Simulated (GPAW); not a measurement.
**Collinear magnetic orders of DyClO with GPAW**

Does DyClO prefer parallel or opposed moments, or none?

Method: PBE with U = 6 eV on Dy f; plane waves with GPAW's PAW setups, scalar-relativistic, in GPAW 26.7.0.

This is a report of a sequence of runs, with most program output left out.

## (1) The structure

Symmetry: P4/nmm, No. 129, tetragonal system. The conventional cell has a = 3.910 Å, b = 3.910 Å, c = 6.724 Å, α = 90.00°, β = 90.00°, γ = 90.00°. Nearest to Dy lie 4 O at 2.25 Å and 6 Cl at 3.09 to 3.62 Å and 4 Dy at 3.56 Å. Nearest to Cl lie 6 Dy at 3.09 to 3.62 Å and 4 O at 3.18 Å. Nearest to O lie 4 Dy at 2.25 Å. Farther neighbours and most contacts between anions are not listed.

The cell comes from a database of computed structures and need not be the stable phase.

## (2) Start 1: ferro ++

Parallel moments need no larger cell; this start tests for a ferromagnetic state only. A Hubbard U of customary size acts on the open shell; it was not fitted to this crystal.

order1.py reads:

```python
import json
import numpy as np
from ase import Atoms
from ase.parallel import paropen, parprint
from gpaw import GPAW

atoms = Atoms(['Dy', 'Dy', 'Cl', 'Cl', 'O', 'O'],
    cell=[[3.910189, 0.0, 0.0],
         [0.0, 3.910189, 0.0],
         [0.0, 0.0, 6.723644]],
    scaled_positions=[[0.0, 0.5, 0.166866],
         [0.5, 0.0, 0.833134],
         [0.0, 0.5, 0.627766],
         [0.5, 0.0, 0.372234],
         [0.0, 0.0, 0.0],
         [0.5, 0.5, 0.0]],
    pbc=True,
    magmoms=[5.0, 5.0, 0.0, 0.0, 0.0, 0.0])
atoms.calc = GPAW(mode={'name': 'pw', 'ecut': 700},
    xc='PBE',
    kpts={'size': (6, 6, 4), 'gamma': True},
    occupations={'name': 'fermi-dirac', 'width': 0.1},
    convergence={'density': 1e-05, 'energy': 1e-05},
    maxiter=200,
    setups={'Dy': ':f,6.0'},
    txt='order1.txt')
e = atoms.get_potential_energy(force_consistent=True)
res = {'free_energy': e, 'energy_sigma0': atoms.get_potential_energy(), 'fermi_energy': atoms.calc.get_fermi_level()}
res['moments'] = atoms.get_magnetic_moments().tolist()
res['total'] = atoms.get_magnetic_moment()
parprint('site moments (muB):', np.round(res['moments'], 3))
parprint(f"total moment: {res['total']:.3f} muB")
parprint(f'free energy: {e:.6f} eV')
atoms.calc.write('order1.gpw')
with paropen('results.json', 'w') as f:
    json.dump(res, f)
```

Run with:

```bash
OMP_NUM_THREADS=1 mpirun -n 4 gpaw python order1.py > order1.log
```

It took 1.7 min on 4 MPI ranks of Arm Neoverse V2, shared host; peak memory 1.2 GiB; 7 min of CPU time.

Spin moment in the augmentation sphere by atom:

```csv
atom,spin moment in the augmentation sphere (μB)
Dy1,4.95
Dy2,4.95
Cl3,0.00
Cl4,0.00
O5,-0.01
O6,-0.01
```

Read from the output:

- magnetization: 10.000 μB
- final state: ferromagnetic

After 21 cycles the largest moment stands at 4.95 μB.

## (3) Run 2 (antiferro +-)

An opposed order shows whether the pairs that it reverses prefer unlike signs.

order2.py is the script of step 2 with these lines changed:

```diff
@@ -17,3 +17,3 @@
     pbc=True,
-    magmoms=[5.0, 5.0, 0.0, 0.0, 0.0, 0.0])
+    magmoms=[5.0, -5.0, 0.0, 0.0, 0.0, 0.0])
 atoms.calc = GPAW(mode={'name': 'pw', 'ecut': 700},
@@ -25,3 +25,3 @@
     setups={'Dy': ':f,6.0'},
-    txt='order1.txt')
+    txt='order2.txt')
 e = atoms.get_potential_energy(force_consistent=True)
@@ -33,3 +33,3 @@
 parprint(f'free energy: {e:.6f} eV')
-atoms.calc.write('order1.gpw')
+atoms.calc.write('order2.gpw')
 with paropen('results.json', 'w') as f:
```

Run with:

```bash
OMP_NUM_THREADS=1 mpirun -n 4 gpaw python order2.py > order2.log
```

Wall time 2.1 min (4 MPI ranks); peak memory 1.3 GiB.

Spin moment in the augmentation sphere by atom:

```csv
atom,spin moment in the augmentation sphere (μB)
Dy1,4.96
Dy2,-4.96
Cl3,0.00
Cl4,0.00
O5,0.00
O6,0.00
```

Read from the output:

- magnetization: 0 μB
- final state: antiferromagnetic

It lies 1.11 meV a seeded atom under the first start, and its largest moment is 4.96 μB against 4.95 μB.

## (4) Order 3, typed as antiferro q=(0,0,1/2) +--+

Another pattern of signs weighs the neighbour shells otherwise.

The cell is doubled to 12 atoms to hold this order. Its mesh is chosen so that both cells sample the same points.

order3.py reads:

```python
import json
import numpy as np
from ase import Atoms
from ase.parallel import paropen, parprint
from gpaw import GPAW

atoms = Atoms(['Dy', 'Dy', 'Dy', 'Dy', 'Cl', 'Cl', 'Cl', 'Cl', 'O', 'O', 'O', 'O'],
    cell=[[3.910189, 0.0, 0.0],
         [0.0, 3.910189, 0.0],
         [0.0, 0.0, 13.447288]],
    scaled_positions=[[0.0, 0.5, 0.083433],
         [0.0, 0.5, 0.583433],
         [0.5, 0.0, 0.416567],
         [0.5, 0.0, 0.916567],
         [0.0, 0.5, 0.313883],
         [0.0, 0.5, 0.813883],
         [0.5, 0.0, 0.186117],
         [0.5, 0.0, 0.686117],
         [0.0, 0.0, 0.0],
         [0.0, 0.0, 0.5],
         [0.5, 0.5, 0.0],
         [0.5, 0.5, 0.5]],
    pbc=True,
    magmoms=[5.0, -5.0, -5.0, 5.0, 0.0, 0.0, 0.0, 0.0, 0.0, 0.0, 0.0, 0.0])
atoms.calc = GPAW(mode={'name': 'pw', 'ecut': 700},
    xc='PBE',
    kpts={'size': (6, 6, 2), 'gamma': True},
    occupations={'name': 'fermi-dirac', 'width': 0.1},
    convergence={'density': 1e-05, 'energy': 1e-05},
    maxiter=200,
    setups={'Dy': ':f,6.0'},
    txt='order3.txt')
e = atoms.get_potential_energy(force_consistent=True)
res = {'free_energy': e, 'energy_sigma0': atoms.get_potential_energy(), 'fermi_energy': atoms.calc.get_fermi_level()}
res['moments'] = atoms.get_magnetic_moments().tolist()
res['total'] = atoms.get_magnetic_moment()
parprint('site moments (muB):', np.round(res['moments'], 3))
parprint(f"total moment: {res['total']:.3f} muB")
parprint(f'free energy: {e:.6f} eV')
atoms.calc.write('order3.gpw')
with paropen('results.json', 'w') as f:
    json.dump(res, f)
```

Run with:

```bash
OMP_NUM_THREADS=1 mpirun -n 4 gpaw python order3.py > order3.log
```

It took 4.7 min on 4 MPI ranks; peak memory 1.9 GiB; 19 min of CPU time.

Spin moment in the augmentation sphere by atom:

```csv
atom,spin moment in the augmentation sphere (μB)
Dy1,4.95
Dy2,-4.95
Dy3,-4.95
Dy4,4.95
Cl5,0.00
Cl6,0.00
Cl7,0.00
Cl8,0.00
O9,-0.01
O10,0.01
O11,-0.01
O12,0.01
```

Numbers from this step:

```
magnetization : 0 μB
final state   : antiferromagnetic
```

It lies level with the first start, and its largest moment is 4.95 μB against 4.95 μB.

## (5) Start 4: antiferro q=(1/2,1/2,0) +-+-

This order needs a doubled cell of 12 atoms. Its mesh is chosen so that both cells sample the same points.

order4.py reads:

```python
import json
import numpy as np
from ase import Atoms
from ase.parallel import paropen, parprint
from gpaw import GPAW

atoms = Atoms(['Dy', 'Dy', 'Dy', 'Dy', 'Cl', 'Cl', 'Cl', 'Cl', 'O', 'O', 'O', 'O'],
    cell=[[7.820378, 0.0, 0.0],
         [3.910189, 3.910189, 0.0],
         [0.0, 0.0, 6.723644]],
    scaled_positions=[[0.75, 0.5, 0.166866],
         [0.25, 0.5, 0.166866],
         [0.25, 0.0, 0.833134],
         [0.75, 0.0, 0.833134],
         [0.75, 0.5, 0.627766],
         [0.25, 0.5, 0.627766],
         [0.25, 0.0, 0.372234],
         [0.75, 0.0, 0.372234],
         [0.0, 0.0, 0.0],
         [0.5, 0.0, 0.0],
         [0.0, 0.5, 0.0],
         [0.5, 0.5, 0.0]],
    pbc=True,
    magmoms=[5.0, -5.0, 5.0, -5.0, 0.0, 0.0, 0.0, 0.0, 0.0, 0.0, 0.0, 0.0])
atoms.calc = GPAW(mode={'name': 'pw', 'ecut': 700},
    xc='PBE',
    kpts={'size': (3, 6, 4), 'gamma': True},
    occupations={'name': 'fermi-dirac', 'width': 0.1},
    convergence={'density': 1e-05, 'energy': 1e-05},
    maxiter=200,
    setups={'Dy': ':f,6.0'},
    txt='order4.txt')
e = atoms.get_potential_energy(force_consistent=True)
res = {'free_energy': e, 'energy_sigma0': atoms.get_potential_energy(), 'fermi_energy': atoms.calc.get_fermi_level()}
res['moments'] = atoms.get_magnetic_moments().tolist()
res['total'] = atoms.get_magnetic_moment()
parprint('site moments (muB):', np.round(res['moments'], 3))
parprint(f"total moment: {res['total']:.3f} muB")
parprint(f'free energy: {e:.6f} eV')
atoms.calc.write('order4.gpw')
with paropen('results.json', 'w') as f:
    json.dump(res, f)
```

Run with:

```bash
OMP_NUM_THREADS=1 mpirun -n 4 gpaw python order4.py > order4.log
```

Elapsed: 15 min, on 4 MPI ranks; peak memory 2.7 GiB.

Read from the output:

```
magnetization  : 0 μB
final state    : antiferromagnetic
largest moment : 4.956 μB
```

It lies 1.14 meV a seeded atom under the first start, and its largest moment is 4.96 μB against 4.95 μB.

## (6) Order 5, typed as antiferro q=(0,0,1/2) +-+-

This order needs a doubled cell of 12 atoms. Its mesh is chosen so that both cells sample the same points.

order5.py reads:

```python
import json
import numpy as np
from ase import Atoms
from ase.parallel import paropen, parprint
from gpaw import GPAW

atoms = Atoms(['Dy', 'Dy', 'Dy', 'Dy', 'Cl', 'Cl', 'Cl', 'Cl', 'O', 'O', 'O', 'O'],
    cell=[[3.910189, 0.0, 0.0],
         [0.0, 3.910189, 0.0],
         [0.0, 0.0, 13.447288]],
    scaled_positions=[[0.0, 0.5, 0.083433],
         [0.0, 0.5, 0.583433],
         [0.5, 0.0, 0.416567],
         [0.5, 0.0, 0.916567],
         [0.0, 0.5, 0.313883],
         [0.0, 0.5, 0.813883],
         [0.5, 0.0, 0.186117],
         [0.5, 0.0, 0.686117],
         [0.0, 0.0, 0.0],
         [0.0, 0.0, 0.5],
         [0.5, 0.5, 0.0],
         [0.5, 0.5, 0.5]],
    pbc=True,
    magmoms=[5.0, -5.0, 5.0, -5.0, 0.0, 0.0, 0.0, 0.0, 0.0, 0.0, 0.0, 0.0])
atoms.calc = GPAW(mode={'name': 'pw', 'ecut': 700},
    xc='PBE',
    kpts={'size': (6, 6, 2), 'gamma': True},
    occupations={'name': 'fermi-dirac', 'width': 0.1},
    convergence={'density': 1e-05, 'energy': 1e-05},
    maxiter=200,
    setups={'Dy': ':f,6.0'},
    txt='order5.txt')
e = atoms.get_potential_energy(force_consistent=True)
res = {'free_energy': e, 'energy_sigma0': atoms.get_potential_energy(), 'fermi_energy': atoms.calc.get_fermi_level()}
res['moments'] = atoms.get_magnetic_moments().tolist()
res['total'] = atoms.get_magnetic_moment()
parprint('site moments (muB):', np.round(res['moments'], 3))
parprint(f"total moment: {res['total']:.3f} muB")
parprint(f'free energy: {e:.6f} eV')
atoms.calc.write('order5.gpw')
with paropen('results.json', 'w') as f:
    json.dump(res, f)
```

Run with:

```bash
OMP_NUM_THREADS=1 mpirun -n 4 gpaw python order5.py > order5.log
```

Run time: 7.1 min. Hardware: 4 MPI ranks; peak memory 2.3 GiB.

Read from the output:

```yaml
magnetization: 0 μB
final_state: antiferromagnetic
largest_moment: 4.955 μB
```

It lies 1.09 meV a seeded atom under the first start, and its largest moment is 4.96 μB against 4.95 μB.

## (7) Order 6, typed as no spin polarisation

A run without seeds gives the energy of the state without moments.

nospin.py reads:

```python
import json
import numpy as np
from ase import Atoms
from ase.parallel import paropen, parprint
from gpaw import GPAW

atoms = Atoms(['Dy', 'Dy', 'Cl', 'Cl', 'O', 'O'],
    cell=[[3.910189, 0.0, 0.0],
         [0.0, 3.910189, 0.0],
         [0.0, 0.0, 6.723644]],
    scaled_positions=[[0.0, 0.5, 0.166866],
         [0.5, 0.0, 0.833134],
         [0.0, 0.5, 0.627766],
         [0.5, 0.0, 0.372234],
         [0.0, 0.0, 0.0],
         [0.5, 0.5, 0.0]],
    pbc=True)
atoms.calc = GPAW(mode={'name': 'pw', 'ecut': 700},
    xc='PBE',
    kpts={'size': (6, 6, 4), 'gamma': True},
    occupations={'name': 'fermi-dirac', 'width': 0.1},
    convergence={'density': 1e-05, 'energy': 1e-05},
    maxiter=200,
    setups={'Dy': ':f,6.0'},
    txt='nospin.txt')
e = atoms.get_potential_energy(force_consistent=True)
res = {'free_energy': e, 'energy_sigma0': atoms.get_potential_energy(), 'fermi_energy': atoms.calc.get_fermi_level()}
parprint(f'free energy: {e:.6f} eV')
atoms.calc.write('nospin.gpw')
with paropen('results.json', 'w') as f:
    json.dump(res, f)
```

Run with:

```bash
OMP_NUM_THREADS=1 mpirun -n 4 gpaw python nospin.py > nospin.log
```

Wall time 38 s (4 MPI ranks); peak memory 1 GiB.

This step gave:

* final state: non-magnetic (no spin polarisation)

It lies 8187 meV a seeded atom over the first start.

## (8) The states side by side

These are free energies at a smearing of 0.1 eV, so its entropy term is in the differences. They are divided by the number of seeded atoms, so that cells of unlike size compare. Wavevectors q in the names are fractions of the reciprocal vectors of the first run's cell.

Orders:

```csv
start,final state,typed order kept,energy over the lowest (meV a seeded atom),largest site moment (μB),net moment (μB a primitive cell),mesh matched,CPU time (s)
ferro ++,ferromagnetic,yes,1.141,4.955,10,yes,418.4
antiferro +-,antiferromagnetic,yes,0.03048,4.955,0,yes,511.1
"antiferro q=(0,0,1/2) +--+",antiferromagnetic,yes,1.123,4.954,0,yes,1118
"antiferro q=(1/2,1/2,0) +-+-",antiferromagnetic,yes,0,4.956,0,yes,3483
"antiferro q=(0,0,1/2) +-+-",antiferromagnetic,yes,0.05085,4.955,0,yes,1713
no spin polarisation,non-magnetic,-,8188,0,0,yes,152.1
```

## (9) Results

- lowest state found: antiferromagnetic (typed antiferro q=(1/2,1/2,0) +-+-)
- largest site moment: 4.96 μB
- next state: antiferromagnetic, 0.0305 meV a seeded atom higher
- run without spin seeds, over the lowest: 8188 meV a seeded atom

**Reading.** The lowest state found is antiferromagnetic, reached from the start antiferro q=(1/2,1/2,0) +-+-, with moments up to 4.96 μB. The two lowest states lie so close that the mesh, the functional or spin–orbit coupling could swap them. Under a U a spinless open shell is left with part-filled orbitals, which the U penalises, so its energy is no clean measure of what the moments gain. This is the lowest of 6 finished starts, no proof of the ground state. Open f shells have many stationary orbital fillings, so the state need not be the lowest, and spin-only moments miss the orbital part.

[Logs and program files are shortened in this print: banners, set-up blocks, solver, clock and traceback lines can be left out without a mark of their own.]

[Logs are printed without paths, hosts, clocks, repeated set-up lines and the standing remarks that a program may print on its own settings, such as how far it seeks lower states.]

[Hosts, paths, dates, database ids (printed as entryN), source tags and the programs' standing remarks are cut or masked in the printed files.]

[Where a cell is said to come from a database of computed structures, the database is the Materials Project.]
